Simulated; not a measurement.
# The ZnS/CdS superlattice along [001]: levels across the interface, part 3 of 4

How do the two sides of the ZnS/CdS superlattice along [001] line up? Spin–orbit coupling is left out of the bands unless a step names it.

DFT, LDA, plane-wave PAW, default files, scalar-relativistic.

So far: Starting point; Relaxing the atoms; Layer-resolved bands, DOS and potential.

### Step 3. Layer-resolved bands, DOS and potential (continued)

Maxima picked by a test of local sharpness, so broad peaks and shoulders can be missing; peaks within 0.45 eV of a curve's cut are left out. Valence peaks, by row:

| photon energy (eV) | binding energy (eV) | height (% of the maximum within 13 eV) | main shell | its share (%) |
| --- | --- | --- | --- | --- |
| 21.2 | 7.819 | 100 | Cd 4d | 83.42 |
| 21.2 | 6.569 | 63.74 | Zn 3d | 55.47 |
| 21.2 | 4.819 | 40.66 | S 3p | 95.12 |
| 21.2 | 1.869 | 87.64 | S 3p | 97.49 |
| 100 | 12.37 | 13.86 | S 3s | 85.67 |
| 100 | 7.769 | 23.47 | Cd 4d | 88.08 |
| 100 | 6.369 | 100 | Zn 3d | 97.99 |
| 100 | 4.869 | 6.767 | S 3p | 47.3 |
| 1487 | 12.37 | 24.99 | S 3s | 84.08 |
| 1487 | 7.769 | 100 | Cd 4d | 98.68 |
| 1487 | 6.369 | 39.76 | Zn 3d | 92.69 |
| 1487 | 4.819 | 4.288 | S 3p | 26.97 |
| 5415 | 12.37 | 70.21 | S 3s | 90.51 |
| 5415 | 7.769 | 100 | Cd 4d | 98.14 |
| 5415 | 6.369 | 18.16 | Zn 3d | 77.88 |
| 5415 | 4.769 | 8.408 | Cd 5s | 32.36 |
| 9252 | 12.37 | 100 | S 3s | 90.83 |
| 9252 | 7.769 | 77.89 | Cd 4d | 96.65 |
| 9252 | 4.769 | 13.05 | Cd 5s | 41.32 |
| 9252 | 2.669 | 5.195 | Cd 5s | 23.8 |

The planar mean, electrostatic potential oscillates, so the rows of the table below give means over windows of 0.5 Å about each position, cut where the curve ends. Its first 14 maxima inside the range that stand out by 2 % of the span (Å: eV): 0.57: -2.24, 2.00: -2.24, 3.14: -2.25, 4.57: -2.25, 5.71: -2.25, 7.14: -2.26, 8.28: -2.27, 9.71: -0.881, 11.42: -0.853, 12.85: -0.844, 14.56: -0.843, 15.99: -0.824, 17.70: -0.866, 19.13: -0.821. Its first 14 minima: 1.28: -3.08, 2.57: -3.26, 3.85: -3.08, 5.14: -3.26, 6.42: -3.09, 7.71: -3.26, 8.99: -2.85, 10.56: -3.15, 12.13: -2.58, 13.70: -3.14, 15.27: -2.58, 16.85: -3.13, 18.42: -2.57, 19.99: -3.14.

From the valence-band maximum. The planar mean, electrostatic potential by z; means over each step:

z (Å), planar mean, electrostatic potential (eV) and a bar from the least value:
```
      0.0      -3.02 #
      0.5      -2.41 ##########
      1.0      -2.85 ####
      1.5      -2.87 ###
      2.0      -2.42 ##########
      2.5      -3.08 
      3.0      -2.50 #########
      3.5      -2.74 #####
      4.0      -2.95 ##
      4.5      -2.42 ##########
      5.0      -3.00 #
      5.5      -2.63 #######
      6.0      -2.64 #######
      6.5      -3.00 #
      7.0      -2.48 #########
      7.5      -2.87 ###
      8.0      -2.78 ####
      8.5      -2.50 #########
      9.0      -2.77 #####
      9.5      -1.66 #####################
     10.0      -1.47 ########################
     10.5      -2.90 ###
     11.0      -1.99 ################
     11.5      -1.23 ############################
     12.0      -2.42 ##########
     12.5      -1.95 #################
     13.0      -1.18 #############################
     13.5      -2.68 ######
     14.0      -2.39 ##########
     14.5      -1.10 ##############################
     15.0      -2.20 #############
     15.5      -2.25 #############
     16.0      -1.11 ##############################
     16.5      -2.32 ###########
     17.0      -2.73 #####
     17.5      -1.21 ############################
     18.0      -1.87 ##################
     18.5      -2.43 ##########
     19.0      -1.26 ############################
     19.5      -1.90 ##################
     20.0      -2.92 ##
     20.5      -1.54 #######################
     21.0      -1.56 #######################
     21.5      -2.74 #####
     22.0      -2.50 #########
     22.5      -2.66 ######
```

The intensity has structure finer than the step of the table below, so its rows give means over 1 eV, whole bins alone (the curve runs from -15.2 to 1.41 eV). Peaks (eV: height): Zn L-alpha -6.4: 99.9; S K-beta -1.8: 100.0; S K-beta, E along x -1.7: 99.1; S K-beta, E along y -1.7: 99.1; S K-beta, E along z -4.7: 49.2, -1.9: 103.

Shapes are the site's partial DOS without matrix elements, which overweights lines from ligand s bands. Table of intensity by emission energy less the core level's binding energy, zero at the valence-band maximum; means over each step; values in % of the unpolarised maximum:

| emission energy less the core level's binding energy (eV) | Zn L-alpha | S K-beta | S K-beta, E along x | S K-beta, E along y | S K-beta, E along z | S L2,3 |
| --- | --- | --- | --- | --- | --- | --- |
| -14 | 0.333 | 0.393 | 0.391 | 0.391 | 0.398 | 0.402 |
| -13 | 0.783 | 0.711 | 0.713 | 0.713 | 0.708 | 21.4 |
| -12 | 1.13 | 0.787 | 0.782 | 0.782 | 0.796 | 35.8 |
| -11 | 0.821 | 0.830 | 0.816 | 0.816 | 0.858 | 0.304 |
| -10 | 1.24 | 1.28 | 1.24 | 1.24 | 1.35 | 0.0937 |
| -9 | 2.40 | 3.09 | 2.88 | 2.88 | 3.50 | 0.0534 |
| -8 | 7.10 | 13.2 | 12.4 | 12.4 | 14.8 | 0.479 |
| -7 | 47.8 | 16.7 | 17.0 | 17.0 | 16.0 | 1.58 |
| -6 | 65.2 | 16.9 | 16.8 | 16.8 | 16.9 | 0.915 |
| -5 | 11.3 | 35.4 | 33.8 | 33.8 | 38.5 | 1.01 |
| -4 | 4.63 | 39.4 | 38.9 | 38.9 | 40.3 | 1.58 |
| -3 | 3.18 | 65.6 | 66.1 | 66.1 | 64.5 | 1.10 |
| -2 | 2.74 | 96.6 | 95.8 | 95.8 | 98.3 | 0.659 |
| -1 | 1.99 | 77.2 | 79.3 | 79.3 | 73.0 | 0.268 |
| 0 | 0.819 | 23.2 | 25.3 | 25.2 | 19.2 | 0.0296 |

Sums over each group's atoms; left-over states aren't shared out by site. Site centres, by row:

| group | element | shell | occupied states | centre of occupied part (eV) | centre up to the window's top (eV) |
| --- | --- | --- | --- | --- | --- |
| ZnS middle | S | 3s | 1.847 | -11.68 | -10.68 |
| ZnS middle | S | 3p | 5.21 | -3.033 | -2.391 |
| ZnS middle | Zn | 4s | 0.7594 | -7.215 | -0.9906 |
| ZnS middle | Zn | 3d | 9.971 | -6.222 | -6.209 |
| CdS middle | S | 3s | 1.861 | -11.47 | -10.57 |
| CdS middle | S | 3p | 5.165 | -2.753 | -2.048 |
| CdS middle | Cd | 5s | 0.7737 | -6.399 | -0.5005 |
| CdS middle | Cd | 4d | 9.969 | -7.573 | -7.557 |
| other atoms | Zn | 4s | 2.273 | -7.239 | -0.9933 |
| other atoms | Zn | 3d | 29.91 | -6.223 | -6.211 |
| other atoms | S | 3s | 11.12 | -11.58 | -10.63 |
| other atoms | S | 3p | 31.13 | -2.896 | -2.217 |
| other atoms | Cd | 5s | 2.327 | -6.386 | -0.4939 |
| other atoms | Cd | 4d | 29.91 | -7.576 | -7.561 |

Shapes are the site's partial DOS without matrix elements, which overweights lines from ligand s bands. Emission peaks, by row:

| line | energy (eV) | height (%) |
| --- | --- | --- |
| Zn L-alpha | -6.369 | 100 |
| S K-beta | -7.919 | 16.85 |
| S K-beta | -6.619 | 24.28 |
| S K-beta | -4.669 | 43.56 |
| S K-beta | -1.819 | 100 |
| S K-beta, E along x | -7.919 | 16.09 |
| S K-beta, E along x | -6.619 | 25.36 |
| S K-beta, E along x | -4.419 | 40.78 |
| S K-beta, E along x | -1.719 | 99.15 |
| S K-beta, E along y | -7.919 | 16.1 |
| S K-beta, E along y | -6.619 | 25.37 |
| S K-beta, E along y | -4.419 | 40.8 |
| S K-beta, E along y | -1.719 | 99.13 |
| S K-beta, E along z | -7.969 | 18.48 |
| S K-beta, E along z | -6.569 | 22.25 |
| S K-beta, E along z | -4.669 | 49.23 |
| S K-beta, E along z | -1.919 | 102.6 |
| S L2,3 | -12.37 | 100 |

Broadened DOS, unweighted empty DOS against E, zero at the valence-band maximum; read off at these points:

| E (eV) | broadened DOS, unweighted empty DOS (states/eV/cell) |
| --- | --- |
| -0.94 | 0 |
| -0.64 | 0 |
| -0.34 | 0 |
| -0.04 | 0 |
| 0.26 | 0 |
| 0.56 | 1.8e-4 |
| 0.86 | 0.00465 |
| 1.16 | 0.0280 |
| 1.46 | 0.0950 |
| 1.76 | 0.220 |
| 2.06 | 0.353 |
| 2.26 | 0.533 |
| 2.56 | 1.30 |
| 2.86 | 2.86 |
| 3.16 | 4.76 |
| 3.46 | 7.50 |
| 3.76 | 9.63 |
| 4.06 | 9.96 |
| 4.26 | 9.97 |
| 4.36 | 9.95 |
| 4.66 | 9.08 |
| 4.96 | 8.02 |
| 5.26 | 9.20 |

Recipe: projected DOS times atomic cross section and asymmetry factor (linear light, 0° from the polarisation), occupied states only, Fermi edge at 300 K, a Lorentzian width of 0.1 eV growing by 0 eV per eV of binding energy, and a resolution of 0.35 eV. Curves are cut 10 eV under the photon energy, above any shell that the free atom's threshold puts out of reach, or at the lower edge of the window: 11.2 eV at 21.2 eV, 15.2 eV at 100 eV, 15.2 eV at 1486.7 eV, 15.2 eV at 5414.7 eV and 15.2 eV at 9251.7 eV. A star in tables and legends marks shells that hold the states left over by the projection (1.1 % of the filled ones), a stand-in for orbitals that the files don't project on. Matrix elements of the solid and inelastic losses aren't modelled, nor non-dipole terms, which matter above 3 keV.

How the area divides among the shells (%):

| shell | 21.2 eV | 100 eV | 1486.7 eV | 5414.7 eV | 9251.7 eV |
| --- | --- | --- | --- | --- | --- |
| Zn 4s | 0.1 | 0.3 | 0.9 | 3.8 | 6.4 |
| Zn 3d | 8.9 | 62.8 | 22.1 | 7.4 | 4.1 |
| S 3s | 0.0 | 6.7 | 11.0 | 29.2 | 40.2 |
| S 3p | 71.8 | 16.8 | 5.6 | 3.4 | 2.5 |
| Cd 5s | 0.0 | 0.2 | 0.9 | 4.4 | 8.5 |
| Cd 4d | 18.9 | 13.2 | 59.3 | 51.5 | 38.0 |

Regions along c: ZnS middle from 2.6 to 6.6 Å, CdS middle from 13.8 to 18.1 Å.

The largest force component on a free atom is 0.019 eV/Å, so the atoms are at rest for these settings too.

### Step 4. An end member: ZnS

System of this step: ZnS. The structure is tetragonal, space group I-4m2 (No. 119). Conventional cell: a = 3.821 Å, b = 3.821 Å, c = 5.173 Å, α = 90.00°, β = 90.00°, γ = 90.00°. Nearest to Zn lie 4 S at 2.31 Å. Nearest to S lie 4 Zn at 2.31 Å. Farther neighbours and most contacts between anions are not listed.

The pure end member fixes one end of the scale.

Contents of input.yaml:

```yaml
crystal:
  lattice:
    - [3.8212050455, 0.0, 0.0]
    - [0.0, 3.8212050455, 0.0]
    - [0.0, 0.0, 5.1732510579]
  atoms:
    - { symbol: Zn, position: [0.0, 0.0, 0.0] }
    - { symbol: S, position: [0.5, 0.0, 0.25] }
    - { symbol: Zn, position: [0.5, 0.5, 0.5] }
    - { symbol: S, position: [0.0, 0.5, 0.75] }
kpoints:
  mp_grid: { grid: [8, 8, 6] }
scf:
  occupations: { method: fermi_dirac, width: 0.02 }
  n_extra_bands: 8
hamiltonian:
  xc: lda
  pseudopotentials: { kind: paw }
output:
  forces: true
  stress: true
  write_potential: true
  volumetric_format: []
  dos:
    projected: true
    de: 0.05
    e_range: [-30, 12]
    nscf_kmesh: { grid: [12, 12, 10] }
```

Launch:

```console
$ dft run input.yaml --threads 3 --pin off --max-ram 8192MiB --backend cpu --events-out ev --progress --plain --runs-dir out
```

Numbers of over 12 decimals in the logs are rounded to 6 here.

The log of the run:

```text
[...]
Crystal: 4 atoms, lattice volume = 75.538 Å³
Basis set: ecut = 420 eV, 1497 PW (Γ)
Bands: 26, of which v1, the nominal top of the filled ones, is band 18 counted from 1 (17 counted from 0)
Symmetry: 16 space group operations
[...]
k-points: 60 of 384 (time reversal used)
[...]
SCF iter   1: F=—  HF=-8234.872348 eV  |F-HF|=—  |Δ(HF+E_count)|=         —  Δρ=7.14e-3  dr2=3.50e-2  ethr=1.77e-3  ⟨swp⟩=6.7  Hψ=7879  notcnv=0  defer=2
[...]
SCF iter   7: F=-8234.860194 eV  HF=-8234.860194 eV  |F-HF|=7.30e-9  |Δ(HF+E_count)|=   2.53e-7  Δρ=5.40e-6  dr2=2.69e-8  ethr=2.78e-10  ⟨swp⟩=10.1  Hψ=11242  notcnv=0
SCF 1 converged in 7 iterations: F = -8234.860194 eV  dr2 = 2.69e-8
[...]
SCF converged after 7 iterations
Free energy (F): -8234.860194 eV
[...]
Internal energy: -8234.860194 eV  (E = F + TS)
E sigma→0 (E₀):  -8234.860194 eV
Fermi energy:    7.158036 eV
[...]
--- Stress (GPa, compression-positive) ---
       -2.048388       0.000000       0.000000
        0.000000      -2.048388      -0.000000
        0.000000      -0.000000      -0.198342
  P = ⅓ Tr σ = -1.4317 GPa (-14.317 kbar)
--- Band table (eV; the first three rows and the last of 60) ---
  k-point 0: bands = [... 14 lower, 3.5216, 6.0355, 6.0355, 6.1837, 8.1324, 9.0301, 9.6702, 12.2861, ... 4 higher]
  k-point 1: bands = [... 14 lower, 3.6635, 5.5492, 5.8127, 5.8127, 8.8433, 9.1662, 9.8511, 11.8784, ... 4 higher]
  k-point 2: bands = [... 14 lower, 4.0588, 4.5210, 5.2707, 5.2707, 9.5662, 9.9659, 10.3057, 11.0343, ... 4 higher]
  k-point 59: bands = [... 14 lower, 3.0378, 3.0378, 3.1766, 3.1766, 11.8016, 11.8016, 12.3648, 12.3648, ... 4 higher]
```

Elapsed: 10 s, on 3 threads of Intel Xeon at 2.80GHz (Skylake/Cascade Lake), shared host; peak memory 0.46 GiB.

Numbers from this step:

```yaml
free_energy: -8234.8602 eV
fermi_energy: 7.158 eV
symmetry_operations: 16
pressure: -1.432 GPa
gap_on_the_k_mesh: 1.949 eV
share_of_occupied_states_in_no_projected_shell: 0.0114 of the occupied states in the window
```

The DOS has structure finer than the step of the table below, so its rows give means over 1 eV, whole bins alone (the curve runs from -15.0 to 7.00 eV). Peaks (eV: height): total -12.2: 7.17, -6.6: 32.0, -6.2: 51.9; Zn 3d -6.6: 28.6, -6.2: 51.4; S 3p -6.7: 4.01, -5.0: 2.60, -2.0: 3.08, 4.2: 0.642; S 3s -12.2: 6.54; Zn 4s -12.5: 0.558, -5.0: 1.19, 4.2: 1.24, 5.8: 0.605.

* holds the states left over by the projection beside any projected weight of its own. The DOS by E, zero at the valence-band maximum; means over each step; values in states/eV/cell:

| E (eV) | total | Zn 3d | S 3p | S 3s | Zn 4s | Zn 4p* |
| --- | --- | --- | --- | --- | --- | --- |
| -14 | 0.00805 | 0 | 1.4e-5 | 0.00501 | 0.00299 | 0 |
| -13 | 1.67 | 0.0446 | 0.0148 | 1.27 | 0.334 | 0 |
| -12 | 2.32 | 0.127 | 0.00832 | 2.05 | 0.122 | 0 |
| -11 | 0 | 0 | 0 | 0 | 0 | 0 |
| -10 | 0 | 0 | 0 | 0 | 0 | 0 |
| -9 | 0 | 0 | 0 | 0 | 0 | 0 |
| -8 | 0 | 0 | 0 | 0 | 0 | 0 |
| -7 | 8.40 | 7.32 | 0.960 | 0.00229 | 0.115 | 0.0114 |
| -6 | 11.6 | 11.0 | 0.393 | 0.0765 | 0.137 | 0.0227 |
| -5 | 2.29 | 0.422 | 1.26 | 0.0864 | 0.500 | 0.0264 |
| -4 | 1.01 | 0.215 | 0.537 | 0.0877 | 0.146 | 0.0204 |
| -3 | 2.49 | 0.262 | 1.99 | 0.0596 | 0.0888 | 0.0967 |
| -2 | 3.38 | 0.289 | 2.86 | 0.0361 | 0.0551 | 0.137 |
| -1 | 2.51 | 0.222 | 2.17 | 0.0124 | 0.0167 | 0.0881 |
| 0 | 0.264 | 0.0254 | 0.231 | 6.3e-4 | 7.1e-4 | 0.00577 |
| 1 | 0 | 0 | 0 | 0 | 0 | 0 |
| 2 | 0.0104 | 0 | 0.00109 | 0.00329 | 0.00586 | 1.2e-4 |
| 3 | 0.453 | 0.00182 | 0.0578 | 0.0519 | 0.160 | 0.182 |
| 4 | 2.77 | 0.0112 | 0.427 | 0.145 | 0.857 | 1.33 |
| 5 | 2.01 | 0.00722 | 0.336 | 0.0432 | 0.524 | 1.10 |
| 6 | 2.80 | 0.00611 | 0.285 | 0.0184 | 0.385 | 2.11 |

From the valence-band maximum. Table of planar mean, electrostatic potential by z:

z (Å), planar mean, electrostatic potential (eV) and a bar from the least value:
```
     0.00      -3.25 
     0.14      -3.12 ####
     0.29      -2.77 ##############
     0.57      -2.24 ##############################
     0.72      -2.40 #########################
     0.86      -2.62 ###################
     1.01      -2.84 ############
     1.15      -3.03 #######
     1.44      -3.03 #######
     1.58      -2.84 ############
     1.72      -2.62 ###################
     1.87      -2.40 #########################
     2.01      -2.24 ##############################
     2.30      -2.77 ##############
     2.44      -3.12 ####
     2.59      -3.25 
     2.73      -3.12 ####
     3.02      -2.37 ##########################
     3.16      -2.24 ##############################
     3.31      -2.40 #########################
     3.45      -2.62 ###################
     3.59      -2.84 ############
     3.88      -3.07 #####
     4.02      -3.03 #######
     4.17      -2.84 ############
     4.31      -2.62 ###################
     4.45      -2.40 #########################
     4.74      -2.37 ##########################
     4.89      -2.77 ##############
     5.03      -3.12 ####
```

Recipe: projected DOS times atomic cross section and asymmetry factor (linear light, 10° from the polarisation), occupied states only, Fermi edge at 300 K, a Lorentzian width of 0.1 eV growing by 0 eV per eV of binding energy, and a resolution of 0.6 eV. Curves are cut 10 eV under the photon energy, above any shell that the free atom's threshold puts out of reach, or at the lower edge of the window: 11.2 eV at 21.2 eV, 15 eV at 100 eV, 15 eV at 900 eV, 15 eV at 1486.7 eV and 15 eV at 8047.8 eV. Matrix elements of the solid and inelastic losses aren't modelled, nor non-dipole terms, which matter above 3 keV.

Share of each shell in the spectrum's area (%), by photon energy:

| shell | 21.2 eV | 100 eV | 900 eV | 1486.7 eV | 8047.8 eV |
| --- | --- | --- | --- | --- | --- |
| Zn 4s | 0.1 | 0.4 | 1.4 | 2.9 | 18.4 |
| Zn 3d | 20.2 | 84.0 | 80.3 | 70.5 | 16.0 |
| S 3s | 0.0 | 4.4 | 9.7 | 17.4 | 60.7 |
| S 3p | 79.4 | 11.2 | 8.4 | 9.0 | 4.6 |

Cross sections used, in Mb an electron:

| shell | 21.2 eV | 100 eV | 900 eV | 1486.7 eV | 8047.8 eV |
| --- | --- | --- | --- | --- | --- |
| Zn 4s | 0.018 | 0.026 | 1.0e-3 | 4.0e-4 | 1.1e-5 |
| Zn 3d | 0.39 | 0.78 | 0.006 | 0.0011 | 1.5e-6 |
| S 3s | - | 0.12 | 0.0028 | 9.8e-4 | 1.5e-5 |
| S 3p | 1.1 | 0.13 | 0.0011 | 2.5e-4 | 8.4e-7 |

(Part 3 of 4 ends here.)

[Logs are printed without paths, hosts, clocks, repeated set-up lines and the standing remarks that a program may print on its own settings, such as how far it seeks lower states.]

[Hosts, paths, dates, database ids (printed as entryN), source tags and the programs' standing remarks are cut or masked in the printed files.]

[Maps of the electrostatic potential energy from the program leave out the sawtooth potential of an applied field or a dipole correction, so their vacuum need not be flat; work functions include it.]
